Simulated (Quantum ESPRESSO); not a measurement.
# Collinear magnetic orders of MnSb with Quantum ESPRESSO, part 2 of 2

A self-consistent run ends on one state, which hangs on the start. Several orders of MnSb are started in Quantum ESPRESSO and their energies compared.

Quantum ESPRESSO 7.5; PBEsol; plane waves with GBRV 1.5 PBEsol potentials, no spin-orbit coupling.

So far, absolute magnetization (μB): step 2 (start 1: ferro ++) 7.54.

The database entry behind the starting cell differs from later determinations by our own check (a about 0.5 % long), so it need not match the best structure at ambient conditions.

## (3) Start 2: antiferro +−

pw.in reads:

```
&CONTROL
  calculation = 'scf'
  prefix = 'pwscf'
  outdir = './tmp'
  pseudo_dir = './pseudo'
  disk_io = 'nowf'
/
&SYSTEM
  ibrav = 0
  celldm(1) = 8
  nat = 4
  ntyp = 3
  ecutwfc = 40
  ecutrho = 280
  nbnd = 39
  occupations = 'smearing'
  smearing = 'fd'
  degauss = 0.0110248
  nspin = 2
  starting_magnetization(1) = 0.2333
  starting_magnetization(2) = -0.2333
  starting_magnetization(3) = 0
/
&ELECTRONS
  conv_thr = 8d-09
  electron_maxstep = 150
  mixing_beta = 0.3
/
ATOMIC_SPECIES
Mn1    54.9380 mn_pbesol_v1.5.uspp.F.UPF
Mn2    54.9380 mn_pbesol_v1.5.uspp.F.UPF
Sb    121.7600 sb_pbesol_v1.4.uspp.F.UPF
CELL_PARAMETERS alat
   0.9802954271496    0.0000000000000    0.0000000000000
  -0.4901477135748    0.8489607431240    0.0000000000000
   0.0000000000000    0.0000000000000    1.3653271250421
ATOMIC_POSITIONS crystal
Mn1     0.0000000000    0.0000000000    0.0000000000
Mn2     0.0000000000    0.0000000000    0.5000000000
Sb      0.3333333333    0.6666666667    0.2500000000
Sb      0.6666666667    0.3333333333    0.7500000000
K_POINTS automatic
12 12 8 0 0 0
```

Launch:

```console
OMP_NUM_THREADS=1 mpirun -n 4 pw.x -nk 4 -in pw.in > pw.out
```

What it wrote:

```text
[banner, memory and clock lines left out]
Program PWSCF v.7.5 starts

     Message from routine setup:
     using ibrav=0 with symmetry is DISCOURAGED, use correct ibrav instead

     bravais-lattice index     =            0
     lattice parameter (alat)  =       8.0000  a.u.
     unit-cell volume          =     581.7699 (a.u.)^3
     number of atoms/cell      =            4
     number of atomic types    =            3
     number of electrons       =        60.00
     number of Kohn-Sham states=           39
     kinetic-energy cutoff     =      40.0000  Ry
     charge density cutoff     =     280.0000  Ry
     scf convergence threshold =      8.0E-09
     mixing beta               =       0.3000
     number of iterations used =            8  plain     mixing
     Exchange-correlation= SLA  PW   PSX  PSC
                           (   1   4  10   8   0   0   0)

     celldm(1)=   8.000000  celldm(2)=   0.000000  celldm(3)=   0.000000
     celldm(4)=   0.000000  celldm(5)=   0.000000  celldm(6)=   0.000000

     crystal axes: (cart. coord. in units of alat)
               a(1) = (   0.980295   0.000000   0.000000 )
               a(2) = (  -0.490148   0.848961   0.000000 )
               a(3) = (   0.000000   0.000000   1.365327 )

     reciprocal axes: (cart. coord. in units 2 pi/alat)
               b(1) = (  1.020101  0.588955 -0.000000 )
               b(2) = (  0.000000  1.177911  0.000000 )
               b(3) = (  0.000000 -0.000000  0.732425 )

     PseudoPot. # 1 for Mn read from file:
     mn_pbesol_v1.5.uspp.F.UPF
     Pseudo is Ultrasoft + core correction, Zval = 15.0

     PseudoPot. # 2 for Mn read from file:
     mn_pbesol_v1.5.uspp.F.UPF
     Pseudo is Ultrasoft + core correction, Zval = 15.0

     PseudoPot. # 3 for Sb read from file:
     sb_pbesol_v1.4.uspp.F.UPF
     Pseudo is Ultrasoft + core correction, Zval = 15.0

     atomic species   valence    mass     pseudopotential
     Mn1              15.00    54.93800     Mn( 1.00)
     Mn2              15.00    54.93800     Mn( 1.00)
     Sb               15.00   121.76000     Sb( 1.00)

     Starting magnetic structure
     atomic species   magnetization
     Mn1             0.233
     Mn2            -0.233
     Sb              0.000

     12 Sym. Ops., with inversion, found

   Cartesian axes

     site n.     atom                  positions (alat units)
         1        Mn1    tau(   1) = (   0.0000000   0.0000000   0.0000000  )
         2        Mn2    tau(   2) = (   0.0000000   0.0000000   0.6826636  )
         3        Sb     tau(   3) = (  -0.0000000   0.5659738   0.3413318  )
         4        Sb     tau(   4) = (   0.4901477   0.2829869   1.0239953  )

     number of k points=   131  Fermi-Dirac smearing, width (Ry)=  0.0110

     Number of k-points >= 100: set verbosity='high' to print them.

     Dense  grid:    46007 G-vectors     FFT dimensions: (  45,  45,  60)

     Smooth grid:    19843 G-vectors     FFT dimensions: (  32,  32,  45)

     Check: negative core charge=   -0.000030
     Generating pointlists ...
     new r_m :   0.2726 (alat units)  2.1811 (a.u.) for type    1
     new r_m :   0.2726 (alat units)  2.1811 (a.u.) for type    2
     new r_m :   0.2726 (alat units)  2.1811 (a.u.) for type    3

     Initial potential from superposition of free atoms

     starting charge      56.9998, renormalised to      60.0000
     Starting wfcs are   44 randomized atomic wfcs

     Self-consistent Calculation

     iteration #  1     ecut=    40.00 Ry     beta= 0.30
     Davidson diagonalization with overlap
     ethr =  1.00E-02,  avg # of iterations =  3.6

     total energy              =    -788.52767280 Ry
     estimated scf accuracy    <      11.00693023 Ry

     total magnetization       =     0.00 Bohr mag/cell
     absolute magnetization    =     4.52 Bohr mag/cell

     iteration #  2     ecut=    40.00 Ry     beta= 0.30
     Davidson diagonalization with overlap
     ethr =  1.00E-02,  avg # of iterations =  3.9

     total energy              =    -789.24439814 Ry
     estimated scf accuracy    <      15.62468321 Ry

     total magnetization       =    -0.01 Bohr mag/cell
     absolute magnetization    =     2.55 Bohr mag/cell

     [... further iterations left out ...]

     iteration # 14     ecut=    40.00 Ry     beta= 0.30
     Davidson diagonalization with overlap
     ethr =  3.56E-10,  avg # of iterations =  3.2

     total energy              =    -791.33120305 Ry
     estimated scf accuracy    <       0.00000016 Ry

     total magnetization       =     0.00 Bohr mag/cell
     absolute magnetization    =     7.27 Bohr mag/cell

     iteration # 15     ecut=    40.00 Ry     beta= 0.30
     Davidson diagonalization with overlap
     ethr =  2.72E-10,  avg # of iterations =  2.8

     Magnetic moment per site  (integrated on atomic sphere of radius R)
     atom   1 (R=0.273)  charge= 13.7176  magn=  3.3628
     atom   2 (R=0.273)  charge= 13.7176  magn= -3.3627
     atom   3 (R=0.273)  charge= 12.4762  magn= -0.0000
     atom   4 (R=0.273)  charge= 12.4762  magn= -0.0000

     End of self-consistent calculation

     Number of k-points >= 100: set verbosity='high' to print the bands.

     the Fermi energy is    11.9485 ev

!    total energy              =    -791.33120323 Ry
     estimated scf accuracy    <          6.6E-09 Ry
     smearing contrib. (-TS)   =      -0.01901416 Ry
     internal energy E=F+TS    =    -791.31218907 Ry

     The total energy is F=E-TS. E is the sum of the following terms:
     one-electron contribution =    -398.98049263 Ry
     hartree contribution      =     228.42042213 Ry
     xc contribution           =    -139.91114713 Ry
     ewald contribution        =    -480.84097145 Ry

     total magnetization       =     0.00 Bohr mag/cell
     absolute magnetization    =     7.27 Bohr mag/cell

     convergence has been achieved in  15 iterations
```

Run time: 5.2 min. Hardware: 4 MPI ranks of Intel Xeon at 2.50GHz (Skylake/Cascade Lake), shared host; peak memory 0.86 GiB; 19 min of CPU time.

Spin moment in the atom's sphere by atom:

| atom | spin moment in the atom's sphere (μB) |
| --- | --- |
| Mn1 | 3.36 |
| Mn2 | -3.36 |
| Sb3 | 0.00 |
| Sb4 | 0.00 |

This step gave:

```yaml
smearing_term_ts: 0.2587 eV
magnetization: 0 μB
absolute_magnetization: 7.269 μB
final_state: antiferromagnetic
```

## (4) Run 3 (antiferro q=(0,1/2,0) +−+−)

The cell is doubled to 8 atoms to hold this order. The wavevector q is in fractions of the reciprocal vectors of the crystal's primitive cell, as the cells of these inputs are built from it; moments change sign between cells as cos(2π q·R).

pw.in reads:

```
&CONTROL
  calculation = 'scf'
  prefix = 'pwscf'
  outdir = './tmp'
  pseudo_dir = './pseudo'
  disk_io = 'nowf'
/
&SYSTEM
  ibrav = 0
  celldm(1) = 8
  nat = 8
  ntyp = 3
  ecutwfc = 40
  ecutrho = 280
  nbnd = 74
  occupations = 'smearing'
  smearing = 'fd'
  degauss = 0.0110248
  nspin = 2
  starting_magnetization(1) = 0.2333
  starting_magnetization(2) = -0.2333
  starting_magnetization(3) = 0
/
&ELECTRONS
  conv_thr = 1.6d-08
  electron_maxstep = 150
  mixing_beta = 0.3
/
ATOMIC_SPECIES
Mn1    54.9380 mn_pbesol_v1.5.uspp.F.UPF
Mn2    54.9380 mn_pbesol_v1.5.uspp.F.UPF
Sb    121.7600 sb_pbesol_v1.4.uspp.F.UPF
CELL_PARAMETERS alat
   0.9802954271496    0.0000000000000    0.0000000000000
  -0.9802954271496    1.6979214862480    0.0000000000000
   0.0000000000000    0.0000000000000    1.3653271250421
ATOMIC_POSITIONS crystal
Mn1     0.0000000000    0.0000000000    0.0000000000
Mn2     0.0000000000    0.5000000000    0.0000000000
Mn1     0.0000000000    0.0000000000    0.5000000000
Mn2     0.0000000000    0.5000000000    0.5000000000
Sb      0.3333333333    0.3333333334    0.2500000000
Sb      0.3333333333    0.8333333333    0.2500000000
Sb      0.6666666667    0.1666666666    0.7500000000
Sb      0.6666666667    0.6666666666    0.7500000000
K_POINTS automatic
12 6 8 0 0 0
```

What it wrote:

```text
     [... lines left out ...]
Program PWSCF v.7.5 starts
     [... lines left out ...]
     number of atoms/cell      =            8
     [... lines left out ...]
     number of electrons       =       120.00
     number of Kohn-Sham states=           74
     kinetic-energy cutoff     =      40.0000  Ry
     charge density cutoff     =     280.0000  Ry
     scf convergence threshold =      1.6E-08
     [... lines left out ...]
      8 Sym. Ops., with inversion, found ( 4 have fractional translation)
     [... lines left out ...]
     number of k points=   125  Fermi-Dirac smearing, width (Ry)=  0.0110
     [... lines left out ...]
     iteration # 15     ecut=    40.00 Ry     beta= 0.30
     [... lines left out ...]
     Magnetic moment per site  (integrated on atomic sphere of radius R)
     atom   1 (R=0.273)  charge= 13.7253  magn=  3.2665
     atom   2 (R=0.273)  charge= 13.7253  magn= -3.2666
     atom   3 (R=0.273)  charge= 13.7253  magn=  3.2665
     atom   4 (R=0.273)  charge= 13.7253  magn= -3.2666
     atom   5 (R=0.273)  charge= 12.4704  magn=  0.0313
     atom   6 (R=0.273)  charge= 12.4704  magn= -0.0313
     atom   7 (R=0.273)  charge= 12.4704  magn= -0.0313
     atom   8 (R=0.273)  charge= 12.4704  magn=  0.0313
     [... lines left out ...]
     the Fermi energy is    11.8753 ev
!    total energy              =   -1582.66478166 Ry
     estimated scf accuracy    <          8.3E-09 Ry
     smearing contrib. (-TS)   =      -0.03290420 Ry
     [... lines left out ...]
     total magnetization       =    -0.00 Bohr mag/cell
     absolute magnetization    =    14.15 Bohr mag/cell
     convergence has been achieved in  15 iterations
```

The job ended after 23 min (4 MPI ranks; peak memory 2.2 GiB; 90 min of CPU time).

Spin moment in the atom's sphere by atom:

| atom | spin moment in the atom's sphere (μB) |
| --- | --- |
| Mn1 | 3.27 |
| Mn2 | -3.27 |
| Mn3 | 3.27 |
| Mn4 | -3.27 |
| Sb5 | 0.03 |
| Sb6 | -0.03 |
| Sb7 | -0.03 |
| Sb8 | 0.03 |

This step gave:

| Quantity | Value |
| --- | --- |
| smearing term TS | 0.4477 eV |
| magnetization | 0 μB |
| absolute magnetization | 14.15 μB |
| final state | antiferromagnetic |

## (5) Ranking

An order is kept where moments of 0.15 μB or more survive with the typed signs; meshes match where a doubled cell samples the same k points as the first cell.

Orders:

| start | final state | typed order kept | energy over the lowest (meV a seeded atom) | largest site moment (μB) | net moment (μB a cell of the first run) | mesh matched | CPU time (s) |
| --- | --- | --- | --- | --- | --- | --- | --- |
| ferro ++ | ferromagnetic | yes | 0 | 3.421 | 6.686 | yes | 831.6 |
| antiferro +- | antiferromagnetic | yes | 93.31 | 3.363 | 0 | yes | 1150 |
| antiferro q=(0,1/2,0) +-+- | antiferromagnetic | yes | 85.23 | 3.267 | 0 | yes | 5385 |

## (6) Couplings from the energies

E = −Σ J e·e over ordered pairs of unit vectors, so each pair counts twice. As many shells are taken as there are differences of energy, so the couplings are solved for and no residual tests the model; further shells are folded in, and shells whose pairs keep their relative signs in all orders cancel and are not probed. Couplings from the energies:

| pair | distance (Å) | neighbours an atom | J (meV) |
| --- | --- | --- | --- |
| Mn-Mn | 2.89 | 2 | 23.33 |
| Mn-Mn | 4.15 | 6 | 10.65 |

## (7) Results

| Item | Value |
| --- | --- |
| lowest state found | ferromagnetic (from ferro ++) |
| largest site moment | 3.42 μB |
| next state with moments | antiferromagnetic, 85.2 meV a seeded atom higher |
| J of the weightiest shell (Mn-Mn, 4.15 Å; E = −Σ J e·e, ordered pairs) | 10.7 meV |

In words: The smearing terms TS of the orders run from 91 to 129 meV a seeded atom, so the differences would change at a smaller width: an order with a larger TS is lowered more by the smearing. The largest moment changes by 4.5 % between the kept orders, as for well localised moments. This is the lowest of 3 collinear or spinless starts, no proof of the ground state. Energies are free energies at an electronic temperature of 1740 K, which lowers moments and differences where the moments are itinerant.

[Logs and program files are shortened in this print: banners, set-up blocks, solver, clock and traceback lines can be left out without a mark of their own.]

[Logs are printed without paths, hosts, clocks, repeated set-up lines and the standing remarks that a program may print on its own settings, such as how far it seeks lower states.]

[Hosts, paths, dates, database ids (printed as entryN), source tags and the programs' standing remarks are cut or masked in the printed files.]

[Where a cell is said to come from a database of computed structures, the database is the Materials Project.]
